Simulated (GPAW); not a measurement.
**CdSe (Cadmoselite): convergence and level of theory in optics**

Aim: to see which settings the spectrum of CdSe (Cadmoselite) depends on, and what each costs. The cell comes from an older database entry, whose edges can differ from later determinations, mostly by under a per cent.

Method: DFT, LDA, plane-wave PAW (GPAW data sets), scalar-relativistic, RPA, optical limit, in GPAW 26.7.0.

This is a report of a sequence of runs, with most program output left out.

The database entry behind the starting cell differs from later determinations by our own check (inner coordinate of an old entry), so it need not match the best structure at ambient conditions.

## 1. Starting point

It takes space group P6_3mc (No. 186, hexagonal). Conventional cell: a = 4.300 Å, b = 4.300 Å, c = 7.020 Å, α = 90.00°, β = 90.00°, γ = 120.00°. Nearest to Cd lie 4 Se at 2.61 to 2.70 Å. Nearest to Se lie 4 Cd at 2.61 to 2.70 Å. Farther neighbours and most contacts between anions are not listed.

## 2. Ground state

The self-consistent density comes first; it also tells whether there is a gap, which decides the occupations and the need for a Drude term.

This step: DFT, LDA, plane-wave PAW (GPAW data sets), scalar-relativistic, ground state (GPAW 26.7.0).

The input, gs.py:

```python
from ase import Atoms
from ase.dft.bandgap import bandgap
from gpaw import GPAW, PW, FermiDirac

atoms = Atoms(['Cd', 'Cd', 'Se', 'Se'],
              cell=[[4.300000000016, 0.000000000000, 0.000000000000],
                    [-2.150000000008, 3.723909236286, 0.000000000000],
                    [0.000000000000, 0.000000000000, 7.020000000000]],
              scaled_positions=[[0.666666666667, 0.333333333333, 0.500000000000],
                                [0.333333333333, 0.666666666667, 0.000000000000],
                                [0.666666666667, 0.333333333333, 0.885000000000],
                                [0.333333333333, 0.666666666667, 0.385000000000]],
              pbc=[True, True, True])
atoms.calc = GPAW(mode=PW(500), xc='LDA', kpts={'size': (6, 6, 3), 'gamma': True},
                  occupations=FermiDirac(0.05), maxiter=150, txt='gs.txt')
print('energy (eV)', atoms.get_potential_energy())
print('Fermi level (eV)', atoms.calc.get_fermi_level())
print('valence electrons', atoms.calc.get_number_of_electrons())
print('gap (eV)', bandgap(atoms.calc, output=None)[0])
print('direct gap (eV)', bandgap(atoms.calc, direct=True, output=None)[0])
atoms.calc.write('gs.gpw')
```

Command:

```console
$ OMP_NUM_THREADS=1 python gs.py
```

Elapsed: 18 s, on 1 thread of Arm Neoverse V2, shared host; peak memory 0.18 GiB.

Numbers from this step:

- energy: -13.87 eV
- Fermi energy: 3.557 eV
- gap on the k-mesh: 0.4228 eV
- direct gap on the mesh: 0.4228 eV
- electrons: 36

There is a gap, 0.42 eV on this mesh (points off the mesh can give less), so no carriers' term is needed.

## 3. Bands for the response

At the fixed density, many empty bands are solved on the mesh of the response, since the spectrum sums over them.

This step: DFT, LDA, plane-wave PAW (GPAW data sets), scalar-relativistic, bands at fixed density (GPAW 26.7.0).

The input, nscf.py:

```python
from ase.dft.bandgap import bandgap
from gpaw import GPAW, FermiDirac

calc = GPAW('gs.gpw').fixed_density(kpts={'size': (12, 12, 6), 'gamma': True}, nbands=77, convergence={'bands': 71},
                                    occupations=FermiDirac(0.001), txt='nscf.txt')
print('gap (eV)', bandgap(calc, output=None)[0])
print('direct gap (eV)', bandgap(calc, direct=True, output=None)[0])
print('top band over the Fermi level (eV)', min(calc.get_eigenvalues(kpt=k)[70] for k in range(len(calc.get_ibz_k_points()))) - calc.get_fermi_level())
calc.write('full.gpw', mode='all')
```

Command:

```console
$ OMP_NUM_THREADS=1 python nscf.py
```

Run time: 12 min. Hardware: 1 thread; peak memory 0.59 GiB.

## 4. Dielectric function, RPA

Local fields let the induced charge screen the field inside the cell, which as a rule lowers ε, most along directions where the density is uneven.

This step: DFT, LDA, plane-wave PAW (GPAW data sets), scalar-relativistic, RPA, optical limit (GPAW 26.7.0).

The input, df.py:

```python
from gpaw.response.df import DielectricFunction

df = DielectricFunction('full.gpw', frequencies={'type': 'nonlinear', 'domega0': 0.03, 'omega2': 8},
                        ecut=80,
                        eta=0.1,
                        nbands=71,
                        txt='df.txt')
for direction in ['x', 'z']:
    df.get_dielectric_function(xc='RPA', direction=direction, filename=f'df_{direction}.csv')
```

Command:

```console
$ OMP_NUM_THREADS=1 python df.py
```

Run time: 85 s. Hardware: 1 thread; peak memory 0.99 GiB.

Read-outs, printed or worked out from the files:

- electronic dielectric constant ε∞, mean over x, y and z (by symmetry where fewer were run): 10.64
- centre of weight of the strongest loss peak in the window: 15.16 eV

The Im ε has structure finer than the step of the table below, so its rows give means over 1 eV, whole bins alone (the curve runs from 0 to 25.0 eV). Peaks (eV: height): E ∥ x 0.4: 7.18, 1.1: 3.35, 1.6: 3.07, 3.1: 5.77, 4.2: 7.57, 4.7: 8.03, 6.1: 6.52; E ∥ z 0.4: 7.21, 1.1: 4.66, 3.8: 9.31, 4.2: 9.98, 4.7: 9.82, 6.1: 7.46, 7.6: 5.30.

Sum at mesh points, not converged in k; values under the direct gap are tails of Lorentzian lines. The Im ε by photon energy; means over each step:

| photon energy (eV) | E ∥ x | E ∥ z |
| --- | --- | --- |
| 1 | 1.77 | 2.13 |
| 2 | 2.50 | 2.41 |
| 3 | 4.25 | 3.62 |
| 4 | 6.65 | 8.22 |
| 5 | 6.21 | 5.18 |
| 6 | 5.56 | 5.63 |
| 7 | 4.99 | 4.70 |
| 8 | 3.72 | 3.67 |
| 9 | 2.33 | 2.19 |
| 10 | 1.49 | 1.52 |
| 11 | 1.32 | 1.15 |
| 12 | 0.884 | 0.865 |
| 13 | 0.716 | 0.764 |
| 14 | 0.716 | 0.815 |
| 15 | 0.583 | 0.645 |
| 16 | 0.475 | 0.489 |
| 17 | 0.472 | 0.427 |
| 18 | 0.457 | 0.390 |
| 19 | 0.407 | 0.374 |
| 20 | 0.391 | 0.412 |
| 21 | 0.401 | 0.424 |
| 22 | 0.338 | 0.374 |
| 23 | 0.323 | 0.318 |
| 24 | 0.310 | 0.322 |

## 5. Fewer bands

Against step 4, at the same geometry, the band count changes.

How many empty bands does the window need?

df.py, as its differences from that of step 4:

```diff
@@ -5,5 +5,5 @@
                         eta=0.1,
-                        nbands=71,
+                        nbands=35,
                         txt='df.txt')
-for direction in ['x', 'z']:
+for direction in ['x']:
     df.get_dielectric_function(xc='RPA', direction=direction, filename=f'df_{direction}.csv')
```

Command:

```console
$ OMP_NUM_THREADS=1 python df.py
```

Run time: 37 s. Hardware: 1 thread; peak memory 0.87 GiB.

This step gave:

```
electronic dielectric constant ε∞ along x : 10.53
```

The runs together. Table of Im ε by photon energy; read off at these points:

| photon energy (eV) | base run | fewer bands |
| --- | --- | --- |
| 0.0 | 0 | 0 |
| 0.4 | 6.82 | 6.82 |
| 1.0 | 1.36 | 1.36 |
| 2.0 | 2.12 | 2.10 |
| 3.0 | 5.61 | 5.56 |
| 3.7 | 7.02 | 6.93 |
| 4.0 | 6.99 | 6.90 |
| 4.2 | 7.57 | 7.48 |
| 4.7 | 7.86 | 7.74 |
| 5.0 | 6.01 | 5.90 |
| 6.0 | 5.93 | 5.63 |
| 6.1 | 6.51 | 6.21 |
| 7.0 | 5.13 | 4.95 |
| 8.0 | 3.33 | 3.46 |
| 9.0 | 2.43 | 2.60 |
| 10.0 | 1.45 | 1.57 |
| 11.0 | 1.28 | - |
| 12.0 | 0.898 | - |
| 13.0 | 0.753 | - |
| 14.0 | 0.768 | - |
| 15.0 | 0.569 | - |
| 16.0 | 0.463 | - |
| 17.0 | 0.497 | - |
| 18.0 | 0.460 | - |
| 19.0 | 0.427 | - |
| 20.0 | 0.379 | - |
| 21.0 | 0.399 | - |
| 22.0 | 0.338 | - |
| 23.0 | 0.329 | - |
| 24.0 | 0.307 | - |

ε∞ along x goes from 10.6 to 10.5, at about the same cost with the bands' step included (this step alone took 37 s, against 85 s). The two runs hold different numbers of directions, so their times don't compare closely.

## 6. Local-field cutoff, 20 eV

The size of the dielectric matrix is changed.

The input, df.py:

```python
from gpaw.response.df import DielectricFunction

df = DielectricFunction('full.gpw', frequencies={'type': 'nonlinear', 'domega0': 0.03, 'omega2': 8},
                        ecut=20,
                        eta=0.1,
                        nbands=71,
                        txt='df.txt')
for direction in ['z']:
    df.get_dielectric_function(xc='RPA', direction=direction, filename=f'df_{direction}.csv')
```

Command:

```console
$ OMP_NUM_THREADS=1 python df.py
```

It took 71 s on 1 thread; peak memory 0.3 GiB.

Read-outs, printed or worked out from the files:

```
main peak of Im epsilon, E along z                : 4.130 eV
centre of weight of the main loss peak, E along z : 14.85 eV
electronic dielectric constant ε∞ along z         : 10.85
```

The local-field cutoff is low, so local fields may not be converged.

The Im ε has structure finer than the step of the table below, so its rows give means over 0.5 eV, whole bins alone (the curve runs from 0 to 25.0 eV). Peaks (eV: height): base run 0.43: 7.21, 1.14: 4.66, 3.76: 9.31, 4.16: 9.98, 4.70: 9.82, 6.12: 7.46, 7.61: 5.30; local-field cutoff, 20 eV 0.43: 7.28, 1.14: 4.78, 2.86: 4.74, 3.72: 9.79, 4.11: 9.98, 4.65: 9.11, 6.12: 7.52.

The runs together. The Im ε by photon energy; means over each step:

| photon energy (eV) | base run | local-field cutoff, 20 eV |
| --- | --- | --- |
| 0.5 | 3.59 | 3.63 |
| 1.0 | 2.41 | 2.47 |
| 1.5 | 1.71 | 1.79 |
| 2.0 | 2.54 | 2.68 |
| 2.5 | 2.61 | 2.81 |
| 3.0 | 3.26 | 3.54 |
| 3.5 | 6.83 | 7.56 |
| 4.0 | 8.59 | 8.77 |
| 4.5 | 8.06 | 7.76 |
| 5.0 | 4.33 | 3.84 |
| 5.5 | 3.72 | 3.64 |
| 6.0 | 6.01 | 6.10 |
| 6.5 | 5.69 | 5.64 |
| 7.0 | 4.57 | 4.49 |
| 7.5 | 4.79 | 4.76 |
| 8.0 | 3.45 | 3.36 |
| 8.5 | 2.57 | 2.57 |
| 9.0 | 2.10 | 2.14 |
| 9.5 | 1.93 | 1.96 |
| 10.0 | 1.47 | 1.49 |
| 10.5 | 1.30 | 1.34 |
| 11.0 | 1.15 | 1.16 |
| 11.5 | 1.03 | 1.03 |
| 12.0 | 0.841 | 0.838 |
| 12.5 | 0.815 | 0.825 |
| 13.0 | 0.763 | 0.769 |
| 13.5 | 0.710 | 0.719 |
| 14.0 | 0.872 | 0.890 |
| 14.5 | 0.750 | 0.759 |
| 15.0 | 0.623 | 0.634 |
| 15.5 | 0.596 | 0.610 |
| 16.0 | 0.475 | 0.492 |
| 16.5 | 0.432 | 0.444 |
| 17.0 | 0.432 | 0.440 |
| 17.5 | 0.402 | 0.422 |
| 18.0 | 0.384 | 0.403 |
| 18.5 | 0.390 | 0.416 |
| 19.0 | 0.375 | 0.404 |
| 19.5 | 0.364 | 0.402 |
| 20.0 | 0.408 | 0.473 |
| 20.5 | 0.466 | 0.515 |
| 21.0 | 0.411 | 0.439 |
| 21.5 | 0.410 | 0.436 |
| 22.0 | 0.370 | 0.399 |
| 22.5 | 0.335 | 0.358 |
| 23.0 | 0.318 | 0.347 |
| 23.5 | 0.324 | 0.349 |
| 24.0 | 0.326 | 0.352 |
| 24.5 | 0.296 | 0.316 |

ε∞ along z goes from 10.7 to 10.8, at about the same cost with the bands' step included (this step alone took 71 s, against 85 s). The two runs hold different numbers of directions, so their times don't compare closely.

## 7. Long-range kernel, α = 0.1 with scissors of 1 eV

A model kernel that shifts strength to the edge, as excitons do.

This step: DFT, LDA, plane-wave PAW (GPAW data sets), scalar-relativistic, linear-response TDDFT with the long-range kernel, α = 0.1, optical limit (GPAW 26.7.0).

The input, df.py:

```python
from gpaw.response.df import DielectricFunction

df = DielectricFunction('full.gpw', frequencies={'type': 'nonlinear', 'domega0': 0.03, 'omega2': 8},
                        ecut=80,
                        eta=0.1,
                        nbands=71,
                        eshift=1,
                        txt='df.txt')
for direction in ['x']:
    df.get_dielectric_function(xc='LR0.1', direction=direction, filename=f'df_{direction}.csv')
```

Command:

```console
$ OMP_NUM_THREADS=1 python df.py
```

Elapsed: 82 s, on 1 thread; peak memory 0.99 GiB.

This step gave:

```
electronic dielectric constant ε∞ along x                 : 7.297
main peak of Im epsilon, first axis                       : 5.659 eV
centre of weight of the strongest loss peak in the window : 16.54 eV
```

The Im ε has structure finer than the step of the table below, so its rows give means over 0.5 eV, whole bins alone (the curve runs from 0 to 25.0 eV). Peaks (eV: height): base run 0.43: 7.18, 1.14: 3.35, 1.63: 3.07, 3.06: 5.77, 4.20: 7.57, 4.65: 8.03, 6.12: 6.52; long-range kernel, α = 0.1 with scissors of 1 eV 1.42: 8.04, 2.17: 3.71, 2.62: 3.38, 4.02: 6.30, 5.17: 7.94, 5.66: 8.37, 7.10: 6.69.

The runs together. Im ε against photon energy; means over each step:

| photon energy (eV) | base run | long-range kernel, α = 0.1 with scissors of 1 eV |
| --- | --- | --- |
| 0.5 | 3.47 | 0.111 |
| 1.0 | 1.76 | 0.711 |
| 1.5 | 2.05 | 3.94 |
| 2.0 | 2.16 | 2.00 |
| 2.5 | 3.11 | 2.28 |
| 3.0 | 4.65 | 2.41 |
| 3.5 | 5.59 | 3.47 |
| 4.0 | 6.99 | 5.14 |
| 4.5 | 6.73 | 6.17 |
| 5.0 | 6.03 | 7.43 |
| 5.5 | 5.07 | 7.04 |
| 6.0 | 5.71 | 6.10 |
| 6.5 | 5.58 | 5.15 |
| 7.0 | 5.02 | 5.83 |
| 7.5 | 4.89 | 5.55 |
| 8.0 | 3.58 | 4.97 |
| 8.5 | 2.68 | 4.80 |
| 9.0 | 2.44 | 3.48 |
| 9.5 | 1.72 | 2.62 |
| 10.0 | 1.46 | 2.39 |
| 10.5 | 1.42 | 1.69 |
| 11.0 | 1.33 | 1.44 |
| 11.5 | 1.08 | 1.41 |
| 12.0 | 0.889 | 1.32 |
| 12.5 | 0.785 | 1.07 |
| 13.0 | 0.733 | 0.886 |
| 13.5 | 0.683 | 0.782 |
| 14.0 | 0.756 | 0.730 |
| 14.5 | 0.616 | 0.684 |
| 15.0 | 0.574 | 0.755 |
| 15.5 | 0.562 | 0.615 |
| 16.0 | 0.465 | 0.575 |
| 16.5 | 0.425 | 0.564 |
| 17.0 | 0.483 | 0.467 |
| 17.5 | 0.480 | 0.429 |
| 18.0 | 0.460 | 0.486 |
| 18.5 | 0.429 | 0.484 |
| 19.0 | 0.416 | 0.464 |
| 19.5 | 0.377 | 0.433 |
| 20.0 | 0.384 | 0.419 |
| 20.5 | 0.431 | 0.380 |
| 21.0 | 0.401 | 0.387 |
| 21.5 | 0.359 | 0.435 |
| 22.0 | 0.337 | 0.405 |
| 22.5 | 0.326 | 0.362 |
| 23.0 | 0.325 | 0.341 |
| 23.5 | 0.319 | 0.330 |
| 24.0 | 0.310 | 0.329 |
| 24.5 | 0.293 | 0.323 |

ε∞ along x goes from 10.6 to 7.30 and the centre of weight of the strongest loss peak goes from 15.2 to 16.5 eV, at about the same cost with the bands' step included (this step alone took 82 s, against 85 s). Kernel and scissors change together here, so their effects are mixed. The two runs hold different numbers of directions, so their times don't compare closely.

## 8. Coarser mesh, 6×6×6

The spectrum is a sum over the zone, so the mesh is the first thing to converge.

This step: DFT, LDA, plane-wave PAW (GPAW data sets), scalar-relativistic, bands at fixed density (GPAW 26.7.0).

nscf.py, as its differences from that of step 3:

```diff
@@ -3,3 +3,3 @@
 
-calc = GPAW('gs.gpw').fixed_density(kpts={'size': (12, 12, 6), 'gamma': True}, nbands=77, convergence={'bands': 71},
+calc = GPAW('gs.gpw').fixed_density(kpts={'size': (6, 6, 6), 'gamma': True}, nbands=77, convergence={'bands': 71},
                                     occupations=FermiDirac(0.001), txt='nscf.txt')
```

Command:

```console
$ OMP_NUM_THREADS=1 python nscf.py
```

It took 4 min on 1 thread; peak memory 0.32 GiB.

Against step 3 (now k-mesh 6×6×6), the gap on the k-mesh stays at 0.42 eV.

## 9. Dielectric function on the coarser mesh, 6×6×6

This step: DFT, LDA, plane-wave PAW (GPAW data sets), scalar-relativistic, RPA, optical limit (GPAW 26.7.0).

The input, df.py:

```python
from gpaw.response.df import DielectricFunction

df = DielectricFunction('full.gpw', frequencies={'type': 'nonlinear', 'domega0': 0.03, 'omega2': 8},
                        ecut=80,
                        eta=0.1,
                        nbands=71,
                        txt='df.txt')
for direction in ['x']:
    df.get_dielectric_function(xc='RPA', direction=direction, filename=f'df_{direction}.csv')
```

Command:

```console
$ OMP_NUM_THREADS=1 python df.py
```

Run time: 34 s. Hardware: 1 thread; peak memory 0.97 GiB.

Read-outs, printed or worked out from the files:

* electronic dielectric constant ε∞ along x: 20.99
* centre of weight of the strongest loss peak in the window: 15.01 eV

The sum runs over mesh points 0.28 Å⁻¹ apart with no interpolation, so peaks are partly noise of the mesh; over so small a direct gap single mesh points weigh heavily, so ε∞, n and their changes from run to run can be far off.

The Im ε has structure finer than the step of the table below, so its rows give means over 1 eV, whole bins alone (the curve runs from 0 to 25.0 eV). Peaks (eV: height): base run 0.4: 7.18, 1.1: 3.35, 1.6: 3.07, 3.1: 5.77, 4.2: 7.57, 4.7: 8.03, 6.1: 6.52; dielectric function on the coarser mesh, 6×6×6 0.4: 28.4, 1.2: 5.64, 2.6: 6.63, 4.0: 9.80, 4.9: 10.3, 6.1: 6.98.

The runs together. Im ε against photon energy; means over each step:

| photon energy (eV) | base run | dielectric function on the coarser mesh, 6×6×6 |
| --- | --- | --- |
| 1 | 1.77 | 3.93 |
| 2 | 2.50 | 3.21 |
| 3 | 4.25 | 4.10 |
| 4 | 6.65 | 7.41 |
| 5 | 6.21 | 5.69 |
| 6 | 5.56 | 5.54 |
| 7 | 4.99 | 5.19 |
| 8 | 3.72 | 3.88 |
| 9 | 2.33 | 2.15 |
| 10 | 1.49 | 1.48 |
| 11 | 1.32 | 1.35 |
| 12 | 0.884 | 0.936 |
| 13 | 0.716 | 0.678 |
| 14 | 0.716 | 0.729 |
| 15 | 0.583 | 0.595 |
| 16 | 0.475 | 0.459 |
| 17 | 0.472 | 0.464 |
| 18 | 0.457 | 0.471 |
| 19 | 0.407 | 0.395 |
| 20 | 0.391 | 0.414 |
| 21 | 0.401 | 0.391 |
| 22 | 0.338 | 0.324 |
| 23 | 0.323 | 0.336 |
| 24 | 0.310 | 0.321 |

ε∞ along x goes from 10.6 to 21.0 and the centre of weight of the strongest loss peak goes from 15.2 to 15.0 eV, in 34 % of the base run's time with the bands' step included (this step alone took 34 s, against 85 s). The two runs hold different numbers of directions, so their times don't compare closely.

## 10. The ladder

Missteps, static runs and runs along another axis are left out of this table.

Times include the step that made the bands; memory is that of the last step alone.

Times are for 1 thread of Arm Neoverse V2, shared host. The runs compared:

| no. | run | electronic dielectric constant ε∞ along x | time | memory (GiB) |
| --- | --- | --- | --- | --- |
| 1 | dielectric function, RPA | 10.62 | 13 min | 0.99 |
| 2 | fewer bands | 10.53 | 13 min | 0.87 |
| 3 | long-range kernel, α = 0.1 with scissors of 1 eV | 7.297 | 13 min | 0.99 |
| 4 | dielectric function on the coarser mesh, 6×6×6 | 20.99 | 4.6 min | 0.97 |

## 11. Results

```yaml
electronic_dielectric_constant_eps_infinity_mean_over_x_y_and_z_by_symmetry_where_fewer_were_run_rpa: 10.6
centre_of_weight_of_the_strongest_loss_peak_in_the_window_first_axis: 15.2 eV
```

ε∞ moves most in “dielectric function on the coarser mesh, 6×6×6, E ∥ x” (+98 %), “long-range kernel, α = 0.1 with scissors of 1 eV, E ∥ x” (-31 %) and “local-field cutoff, 20 eV, E ∥ z” (+2 %). It changes by under 1 % in “fewer bands, E ∥ x”. On the mesh the gap is 0.42 eV and the least direct gap 0.42 eV. Across the runs of step 10 the electronic dielectric constant ε∞ along x runs from 7.30 (long-range kernel, α = 0.1 with scissors of 1 eV) to 21.0 (dielectric function on the coarser mesh, 6×6×6), while the wall time spans a factor of 2.9. In the base spectrum excitons and phonon-assisted transitions are missing; LDA gaps are as a rule too small, which pulls the onset down and ε∞ up. Long-range and bootstrap kernels model the attraction of electron and hole only roughly. In this version of GPAW the matrix elements of the optical limit are incomplete, which can lower ε − 1 by up to a tenth where first-row anions or d states rule, and shift it by more in d metals. In the base run the sum runs over mesh points 0.15 Å⁻¹ apart with no interpolation, so peaks are partly noise of the mesh; over so small a direct gap single mesh points weigh heavily, so ε∞, n and their changes from run to run can be far off.

[Machine, clock and banner lines and Python warnings are left out of the logs.]

[Logs are printed without paths, hosts, clocks, repeated set-up lines and the standing remarks that a program may print on its own settings, such as how far it seeks lower states.]

[Hosts, paths, dates, database ids (printed as entryN), source tags and the programs' standing remarks are cut or masked in the printed files.]
